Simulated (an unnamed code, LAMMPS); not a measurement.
# Site preference of a vacancy of Si in amorphous SiO1.9 (78 atoms): runs compared

Aim: make a vacancy of Si at several sites of amorphous SiO1.9 (78 atoms), relax each, and compare their energies.

Computed with the unnamed code: Kohn-Sham DFT, PBE, PAW (set soft_2), plane waves.

### Step 1. The cell as built

The cell holds 78 atoms: 27 Si and 51 O. Its edges and angles: a = 10.502 Å, b = 10.502 Å, c = 10.502 Å, α = 90.0°, β = 90.0°, γ = 90.0°. 78 atoms (27 Si, 51 O) placed at random at 2.26 g/cm³, melted at 5000 K for 10 ps at fixed volume with the Tersoff Si-O potential (Munetoh et al., Comput. Mater. Sci. 39, 334 (2007)). Quenched from 5000 K to 500 K at 20 K/ps and fixed volume, annealed at 2000 K for 50 ps, held 5 ps.

Limits known from the start: The quench rate of 20 K/ps far exceeds what a furnace or splat quench reaches, so expect more defects and frozen-in strain than in a real sample. The network of bonds at the start is that of the classical potential that made the cell, and needn't be the one that DFT or experiment would give. Only the Γ point is sampled, in a cell whose shortest periodic width is 11 Å.

### Step 2. The reference run

The reference is a single point at the end of the relaxation.

Every defect cell starts from the geometry of this run and is relaxed in the fixed cell.

Its input, with most atom lines left out:

```yaml
crystal:
  lattice:
    - [10.5018, 0.0, 0.0]
    - [0.0, 10.5018, 0.0]
    - [0.0, 0.0, 10.5018]
  atoms:
    - { symbol: Si, position: [0.06731, 0.2137, 0.39984] }
    - { symbol: Si, position: [0.97828, 0.66202, 0.44044] }
    - { symbol: Si, position: [0.03404, 0.94111, 0.54619] }
    - { symbol: Si, position: [0.34373, 0.30878, 0.47506] }
    - { symbol: Si, position: [0.71257, 0.09421, 0.26433] }
    - { symbol: Si, position: [0.48071, 0.10797, 0.45536] }
    - { symbol: Si, position: [0.634, 0.44212, 0.51103] }
    [... atom lines 8 to 78 left out ...]
kpoints:
  mp_grid: { grid: [1, 1, 1] }
hamiltonian:
  xc: pbe
scf:
  occupations: { method: fermi_dirac, width: 0.025 }
output:
  forces: true
  stress: true
  populations: true
  dos:
    method: { smearing: { sigma: 0.15 } }
    de: 0.1
    projected: { site_lists: { O: [O], Si: [Si] } }
  eigenvalues: true
  write_density: true
  write_potential: true
  volumetric_format: npy
```

* free energy per atom: -591.9719 eV/atom
* r.m.s. force component: 0.01555 eV/Å
* pressure: -1.758 GPa

Filled and empty levels are parted by 1.42 eV (at Γ alone); a semilocal functional tends to put such gaps too low. In a disordered cell it changes from sample to sample, and tail or defect levels can set it.

### Step 3. The runs

Each row is one run, on 4 threads of Arm Neoverse V1, shared host. The free energy is the program's total, comparable only between runs with the same functional, potentials and atoms.

```csv
run,atoms,outcome,"ionic steps, all passes",free energy (eV),time,host memory (GiB)
Single point at the start,78,converged,-,-46153.795,14 s,1.2
Relaxation,78,converged,18,-46173.812,2.4 min,1.3
Single point at the relaxed geometry,78,converged,-,-46173.812,15 s,1.3
"Vacancy of Si, site Si24",77,converged,54,-45539.383,10 min,1.3
"Vacancy of Si, site Si27",77,converged,49,-45539.485,9.4 min,1.3
"Vacancy of Si, site Si16",77,converged,63,-45538.593,12 min,1.3
"Vacancy of Si, site Si4",77,converged,41,-45537.821,7.8 min,1.3
"Vacancy of Si, site Si9",77,converged,33,-45540.948,6.6 min,1.3
"Vacancy of Si, site Si26",77,converged,29,-45538.236,5.8 min,1.3
```

In some runs the program notes that the exchange-correlation potential is rough where the density is thin.

The surroundings of site Si9, the cheapest one, after relaxation: 10 atoms, nearest first, with positions taken from that point. Atoms keep their numbers of the cell before the removal, where the removed atom was number 9.

```
atom      x      y      z  distance (Å)  bonds
 O66  -0.83  -1.32   1.45          2.13      2
 O44  -1.49   0.98   1.55          2.36      2
Si15  -0.39   0.00   2.50          2.53      5
 O69   1.23  -0.31   2.20          2.54      2
 O62  -0.38  -0.38  -2.50          2.55      2
 O68   2.50   0.85   0.56          2.70      2
Si19  -2.61   1.26   0.50          2.94      4
 O72  -2.82   0.36  -0.82          2.96      2
Si14  -1.24  -1.79  -2.68          3.45      4
Si11  -0.78  -2.85   1.90          3.51      4
```

The column of bonds counts only the pairs O-Si within 2.16 Å; other neighbours, such as metal atoms beside each other in a compound, aren't counted, and periodic images can show an atom twice.

### Step 4. The sites compared

All these cells hold the same atoms, so their energies can be compared with no chemical potential.

```csv
site,neighbours,mean distance (Å),atoms within 6 Å,energy over the best site (eV),before relaxation (eV),gain on relaxing (eV)
Si9,O4,1.67,60,0.00,7.41,16.00
Si27,O5,1.75,59,1.46,8.48,15.61
Si24,O2,1.69,58,1.56,0.00,7.02
Si16,O4,1.63,63,2.35,7.82,14.05
Si26,O3,1.79,60,2.71,1.49,7.37
Si4,O4,1.73,56,3.13,6.48,11.94
```

Neighbours are those of the relaxed host within 2.16 Å (O-Si); other pairs aren't counted.

### Step 5. Outcome

The cheapest site is Si9 (4 neighbours, O4); the dearest, Si4 (4 neighbours, O4), costs 3.1 eV more. By coordination the energies over the best site are 1.56 eV with 2 neighbours, 2.71 eV with 3 neighbours, 0.00 to 3.13 eV with 4 neighbours and 1.46 eV with 5 neighbours. At Si9 (largest move 1.9 Å), Si27 (largest move 3.2 Å), Si24 (largest move 3.4 Å), Si16 (largest move 2.1 Å), Si26 (largest move 1.8 Å) and Si4 (largest move 2.0 Å) other atoms changed place, so the end state is more than the plain defect. Relaxation changes the order: the best site before relaxing was Si24.

**Limits.** Defects are neutral and interact with their images. The defect cells ran without spin polarisation, so cut bonds can't carry moments. In a disordered cell the relaxation can also rearrange atoms far from the site. Only 6 of the 27 Si sites were tried; unless symmetry makes the others alike to these, a cheaper one may exist. The pressure of -1.8 GPa shows the cell to be stretched for this functional.

The DFT runs together took 55 min of wall time.

[Logs are printed without paths, hosts, clocks, repeated set-up lines and the standing remarks that a program may print on its own settings, such as how far it seeks lower states.]

[Hosts, paths, dates, database ids (printed as entryN), source tags and the programs' standing remarks are cut or masked in the printed files.]
